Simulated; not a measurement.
# A convergence test on NaCl (Halite): k mesh of the hybrid

Aim: see how gap, energy and time of NaCl (Halite) follow the k mesh of the hybrid.

Calculated with the unnamed code; DFT, HSE06, plane waves, PAW.

## (1) Starting point

The structure is cubic, space group Fm-3m (No. 225). The conventional cell has a = 5.640 Å, b = 5.640 Å, c = 5.640 Å, α = 90.00°, β = 90.00°, γ = 90.00°. Nearest to Na lie 6 Cl at 2.82 Å. Nearest to Cl lie 6 Na at 2.82 Å. Farther neighbours and most contacts between anions are not listed.

The cell and positions come from the Crystallography Open Database and are kept as given unless a step says otherwise. The default PAW set here is soft_2. Its files were made with PBE.

## (2) k mesh of the hybrid: 2×2×2

The input, input.yaml:

```yaml
crystal:
  lattice:
    - [0.0, 2.82005, 2.82005]
    - [2.82005, 0.0, 2.82005]
    - [2.82005, 2.82005, 0.0]
  atoms:
    - { symbol: Na, position: [0.0, 0.0, 0.0] }
    - { symbol: Cl, position: [0.5, 0.5, 0.5] }
kpoints:
  mp_grid: { grid: [2, 2, 2] }
  band_path:
    path:
      - [0.0, 0.0, 0.0]
      - [0.5, 0.0, 0.5]
      - [0.625, 0.25, 0.625]
      - [0.375, 0.375, 0.75]
      - [0.5, 0.5, 0.5]
      - [0.5, 0.25, 0.75]
    npoints: 1
hamiltonian:
  xc: hse06
scf:
  occupations: { method: fixed }
  n_extra_bands: 4
output:
  eigenvalues: true
```

Launch:

```bash
> dft run input.yaml --threads 3 --pin off --max-ram 92160MiB --backend cuda --events-out ev --progress --plain --runs-dir out --devices 1 --max-vram 13GiB
```

Numbers of over 12 decimals in the logs are rounded to 6 here.

The log of the run:

```text
scf.n_extra_bands = 4 over 8 filled bands (N_el = 16.0): the run solves 12 bands
exact exchange: scf.exx.singularity resolves to wigner_seitz, which cuts the screened interaction at the faces of the exchange supercell's Wigner-Seitz cell, so that each pair interacts once, at the shortest of its separations (the periodic images that this leaves out come, for a point-like exchange hole, to about 0.105 eV on a filled level). The cut falls within the interaction's reach, and what an exchange supercel [...]
GPUs: using 1 of 1 available (devices: 1).
Engine: dft, x86_64-unknown-linux-gnu
Pseudopotentials: kind: paw
Pseudopotential: Na, paw, valence charge 9, recommended cutoff 420 eV (normal), Na.paw
Pseudopotential: Cl, paw, valence charge 7, recommended cutoff 420 eV (normal), Cl.paw
Functional definition: HSE06
  parameter a = 0.25
  parameter omega = 0.11/bohr
  exchange = pbe_x - a*pbe_x_sr(omega) + a*exact_x_sr(omega)
  correlation = pbe_c
davidson cushion auto → on  (no smearing: the cushion is to keep the highest requested band from converging to the state above it; pin scf.eigensolver.cushion to override)
device memory: the entry about to start is reckoned to put 0.8 GiB on a device that reports 56.9 GiB free (of which the cap on the GPU budget leaves the run 13.0 GiB)
GPU FFT provider: cuFFT
GPU libraries: cuBLAS 13.8.2, cuFFT 12.4.0, cuSOLVER 12.3.4
Crystal: 2 atoms, lattice volume = 44.854 Å³
Basis set: ecut = 420 eV, 893 PW (Γ)
Bands: 12, of which v1, the nominal top of the filled ones, is band 8 counted from 1 (7 counted from 0)
Symmetry: 48 space group operations
Space group: Fm-3m (ITA 225), of the structure as read, at distance tolerance 3.6e-5 Å
k-points: 3 of 8
Non-local potential: Na, projectors of the file, l = 0: 3, l = 1: 2, l = 2: 1
Non-local potential: Cl, projectors of the file, l = 0: 2, l = 1: 2, l = 2: 2
PAW form: soft (Blöchl's): semilocal exchange-correlation on the pseudo side does not see the compensation charge
PAW frozen core: Na, regenerated for the run's functional, and the local potential with it (the file was generated under x = pbe(κ = 0.804, μ = 0.219515), c = pbe(β = 0.066725))
PAW frozen core: Cl, regenerated for the run's functional, and the local potential with it (the file was generated under x = pbe(κ = 0.804, μ = 0.219515), c = pbe(β = 0.066725))
PAW one-centre angular grid: Na, 110 points (default); XC on 96 Gauss nodes
PAW one-centre angular grid: Cl, 110 points (default); XC on 64 Gauss nodes
Initial density: superposition of atomic densities (neutral atoms: chi_scale 0, normalization atom), corrected by the library's trained network
Initial wavefunctions: pseudopotential atomic-orbital guess
GPU buffer pool allocated for 19683 grid points (all kernels)
GPU transforms: local potential and band sums: pruned to the plane-wave sphere, on 25×27×27
Functional: x = pbe(κ = 0.804, μ = 0.219515), c = pbe(β = 0.066725), warm-up for x = pbe(κ = 0.804, μ = 0.219515) + 0.25 (exact − pbe) at short range (hse, ω = 0.207870 Å⁻¹), c = pbe(β = 0.066725); HSE06 as pw.x's `hse` composes it (authors' and Libxc's form: `xc: wpbeh`)
SCF iter   1: F=—  HF=-2569.296878 eV  |F-HF|=—  |Δ(HF+E_count)|=         —  Δρ=4.04e-3  dr2=1.40e-2  ethr=1.77e-3  ⟨swp⟩=9.3  Hψ=177  notcnv=0
preconditioner: auto → none  [insulator: Δε(μ)=5.096 eV  Ē_g=21.137 eV  n_scr=14 (ndim 8)  ℏωp=20.7 eV  f_vac=0.033]
iter 2 solved again at ethr=3.01e-6 eV; its pass at ethr=8.74e-5 eV (dr2=4.81e-4 eV) is discarded
SCF iter   2: F=-2569.293213 eV  HF=-2569.292980 eV  |F-HF|=2.33e-4  |Δ(HF+E_count)|=   3.90e-3  Δρ=1.25e-3  dr2=4.79e-4  ethr=3.01e-6  ⟨swp⟩=4.0  Hψ=199  notcnv=0  defer=3
SCF 1 stopped early in 2 iterations: F = -2569.293213 eV  dr2 = 4.79e-4
  greatest PAW one-centre occupation: 0.999 electrons in one spin orbital (limit 2), on the Na atom at site 0 (counted from 0), in its partial waves of l = 0
[...]
Frozen-core exchange: fock
SCF iter   1: F=—  HF=-2570.263416 eV  |F-HF|=—  |Δ(HF+E_count)|=         —  Δρ=5.64e-3  dr2=7.97e-3  ethr=2.99e-5  ⟨swp⟩=4.7  Hψ=143  notcnv=0
preconditioner: auto → none  [insulator: Δε(μ)=6.444 eV  Ē_g=15.483 eV  n_scr=14 (ndim 8)  ℏωp=15.7 eV  f_vac=0.036]
SCF iter   2: F=—  HF=-2570.260162 eV  |F-HF|=—  |Δ(HF+E_count)|=   3.25e-3  Δρ=1.75e-3  dr2=1.02e-3  ethr=2.99e-5  ⟨swp⟩=3.0  Hψ=96  notcnv=0
SCF iter   3: F=—  HF=-2570.261520 eV  |F-HF|=—  |Δ(HF+E_count)|=   1.36e-3  Δρ=7.07e-4  dr2=1.48e-4  ethr=5.58e-6  ⟨swp⟩=3.0  Hψ=90  notcnv=0
SCF iter   4: F=—  HF=-2570.261498 eV  |F-HF|=—  |Δ(HF+E_count)|=   2.20e-5  Δρ=1.26e-4  dr2=5.11e-6  ethr=8.65e-7  ⟨swp⟩=3.0  Hψ=96  notcnv=0
SCF iter   5: F=-2570.261500 eV  HF=-2570.261500 eV  |F-HF|=4.17e-8  |Δ(HF+E_count)|=   1.97e-6  Δρ=1.56e-5  dr2=5.25e-7  ethr=2.96e-8  ⟨swp⟩=3.3  Hψ=99  notcnv=0
SCF 2 stopped early in 5 iterations: F = -2570.261500 eV  dr2 = 5.25e-7
hybrid outer 1: dexx = +1.511e-3 eV, tail = 6.84e-6 eV
GPU FFT provider: cuFFT
GPU libraries: cuBLAS 13.8.2, cuFFT 12.4.0, cuSOLVER 12.3.4
GPU buffer pool allocated for 19683 grid points (all kernels)
GPU transforms: local potential and band sums: pruned to the plane-wave sphere, on 25×27×27
Exchange kernel: α = 0.2500, screened, ω = 0.2079 Å⁻¹, Wigner–Seitz truncation, v(0) = 713.3521 eV·Å³, q-mesh 2×2×2, nearest image of the exchange supercell L = 7.98 Å, pair-density grid 15×15×15, without the augmentation charges, whose exchange is taken in its separable form by FFT convolution over the k-point mesh (sized by the pseudopotential files, 24×24×24 at the most), smooth part of the exact exchange by density-matrix convolution in up to 136.5 MiB of GPU memory as planned if the GPU has room (build and FFT work areas not counted)
Frozen-core exchange: fock
SCF iter   1: F=—  HF=-2570.261449 eV  |F-HF|=—  |Δ(HF+E_count)|=         —  Δρ=4.56e-5  dr2=4.17e-7  ethr=2.14e-7  ⟨swp⟩=2.0  Hψ=84  notcnv=0
preconditioner: auto → none  [insulator: Δε(μ)=6.487 eV  Ē_g=15.508 eV  n_scr=14 (ndim 8)  ℏωp=15.7 eV  f_vac=0.061]
iter 2 solved again at ethr=3.45e-11 eV; its pass at ethr=2.46e-9 eV (dr2=5.53e-9 eV) is discarded
SCF iter   2: F=-2570.261448 eV  HF=-2570.261448 eV  |F-HF|=2.47e-9  |Δ(HF+E_count)|=   1.69e-7  Δρ=7.61e-6  dr2=1.02e-8  ethr=3.45e-11  ⟨swp⟩=3.7  Hψ=206  notcnv=0  defer=1
SCF 3 converged in 2 iterations: F = -2570.261448 eV  dr2 = 1.02e-8
hybrid outer 2: dexx = +5.387e-8 eV, tail = 3.46e-8 eV, Δε = 2.38e-3 eV (about 2.46e-4 eV left of the loop's levels)
device memory: the entry about to start is reckoned to put 0.3 GiB on a device that reports 56.1 GiB free (of which the cap on the GPU budget leaves the run 13.0 GiB)
NSCF: frozen V_eff on 6 k-points
hybrid SCF converged: 2 outer / 7 inner (+2 warm-up), last move |dexx| = 5.39e-8 eV, tail = 3.46e-8 eV
Stability not checked: this state was not tested for a lower state beside it, because the functional holds exact exchange (a hybrid, or Hartree-Fock), whose exchange loop this test does not read (fock_operator; see scf.lower_state_search)
Free energy (F): -2570.261449 eV
Frozen-core exchange: fock
Harris-Foulkes:  -2570.261449 eV  (|F-HF|=2.47e-9)
Internal energy: -2570.261449 eV  (E = F + TS)
E sigma→0 (E₀):  -2570.261449 eV
Fermi energy:    0.226333 eV
--- Per-component energies (eV) ---
  E_band       = -271.808477
  E_kinetic    = 284.569852
  E_local      = -1532.852989  (includes V_loc(G=0)·N_el)
  E_nonlocal   = 143.634390
  E_hartree    = 541.633716
  E_xc         = -118.442891
  E_vxc        = -138.581987  (∫ρ·V_xc dr)
  E_exx        = -58.531930  (= α·E_x^exact, valence–valence)
  E_paw        = -893.989556  (= ΣΔE_a)
  E_vpaw       = 5.219909  (= ΣTr[D̂ρ^β])
  E_aug_tail   = 0.000073  (compensation charges beyond the density's cutoff)
  E_ewald      = -936.137051
  E_core_change = -0.145062  (= ΣΔE_core)
  E_smearing   = -0.000000  (= −TS)
  E_closure    = -0.000000  (closes the sum)
  Σ components = -2570.261449   (vs F -2570.261449, Δ=0.00e0)
--- Band table (eV) ---
  k-point 0: bands = [... 4 lower, -13.5527, 0.2263, 0.2263, 0.2263, 6.7129, 12.7380, 12.7380, 12.7380]
  k-point 1: bands = [... 4 lower, -13.1949, -1.7778, -0.0534, -0.0534, 8.8333, 12.4589, 12.6199, 12.6199]
  k-point 2: bands = [... 4 lower, -13.1396, -1.5189, -0.4064, -0.4064, 9.1633, 9.5931, 13.1110, 16.6595]
```

Elapsed: 8.5 s, on 1 × NVIDIA H100 80GB HBM3 (shared by 6 runs) with 3 threads of AMD EPYC 7R13 (Zen 3), shared host; peak memory 0.99 GiB.

This step gave:

```
gap                     : 6.487 eV
valence top at          : Γ
conduction bottom at    : Γ
least direct gap        : 6.487 eV
exact-exchange fraction : 0.25
```

The gap is direct, at Γ.

## (3) k mesh of the hybrid: 6×6×6

Edit input.yaml of step 2 so:

```diff
@@ -9,3 +9,3 @@
 kpoints:
-  mp_grid: { grid: [2, 2, 2] }
+  mp_grid: { grid: [6, 6, 6] }
   band_path:
@@ -26 +26,5 @@
   eigenvalues: true
+  write_density: true
+  write_potential: true
+  elf: true
+  volumetric_format: npy
```

The log of the run:

```text
[...]
GPUs: using 1 of 1 available (devices: 1).
[...]
GPU FFT provider: cuFFT
GPU libraries: cuBLAS 13.8.2, cuFFT 12.4.0, cuSOLVER 12.3.4
Crystal: 2 atoms, lattice volume = 44.854 Å³
Basis set: ecut = 420 eV, 893 PW (Γ)
Bands: 12, of which v1, the nominal top of the filled ones, is band 8 counted from 1 (7 counted from 0)
[... 1 set-up line as in the run before ...]
[...]
k-points: 16 of 216
[...]
E sigma→0 (E₀):  -2570.498161 eV
Fermi energy:    0.112477 eV
[...]
--- Band table (eV; the first three rows and the last of 16) ---
  k-point 0: bands = [... 4 lower, -13.7311, 0.1125, 0.1125, 0.1125, 6.5932, 12.6632, 12.6632, 12.6632]
  k-point 1: bands = [... 4 lower, -13.6447, -0.5048, 0.0383, 0.0383, 7.4197, 11.8505, 12.9612, 12.9612]
  k-point 2: bands = [... 4 lower, -13.4645, -1.4982, -0.1038, -0.1038, 8.5420, 11.6954, 12.7908, 12.7908]
  k-point 15: bands = [... 4 lower, -13.3015, -1.4220, -0.8614, -0.6454, 9.9854, 10.3653, 12.1048, 13.7521]
[key lines of the parts left out:]
Free energy (F): -2570.498161 eV
```

Wall time 18 s (1 × NVIDIA H100 80GB HBM3 (shared by 6 runs) with 3 threads); peak memory 1.1 GiB.

Numbers from this step:

| Quantity | Value |
| --- | --- |
| gap | 6.481 eV |
| valence top at | Γ |
| conduction bottom at | Γ |
| least direct gap | 6.481 eV |

The gap is 6.481 eV, −0.006 eV from the run before at this level.

## (4) The series

Differences are against the last row; a negative gap means that bands overlap, and a run with a band path holds that path's time. Times are wall times on 1 × NVIDIA H100 80GB HBM3 (shared by 6 runs) with 3 threads of AMD EPYC 7R13 (Zen 3), shared host, good to a factor of about two.

| k mesh of the hybrid | gap (eV) | direct gap (eV) | gap error (eV) | energy error (meV/atom) | irreducible k | time |
| --- | --- | --- | --- | --- | --- | --- |
| 2×2×2 | 6.487 | 6.487 | +0.006 | +118.4 | 3 | 8.5 s |
| 6×6×6 | 6.481 | 6.481 | +0.000 | +0.0 | 16 | 18 s |

## (5) Results

```yaml
2x2x2: 6.487 eV
6x6x6: 6.481 eV
```

In words: The gap holds to 0.02 eV from 2×2×2 on, the cheapest setting tried. At 2×2×2 the gap is off by +0.006 eV and the energy by +118 meV/atom. The gap is read over the mesh and added points near the edges, so meshes differ mainly through the density and, for a hybrid, the exchange operator.

[Paths, hosts, dates, memory and timing lines, banners, echoed tables and standing remarks are left out of the program output.]

[Logs are printed without paths, hosts, clocks, repeated set-up lines and the standing remarks that a program may print on its own settings, such as how far it seeks lower states.]

[Runs of the session that timed out or met a known fault of the program may be left out.]

[Cells called generated may have been cut or substituted from an entry of the Crystallography Open Database or the Materials Project.]

[Hosts, paths, dates, database ids (printed as entryN), source tags and the programs' standing remarks are cut or masked in the printed files.]
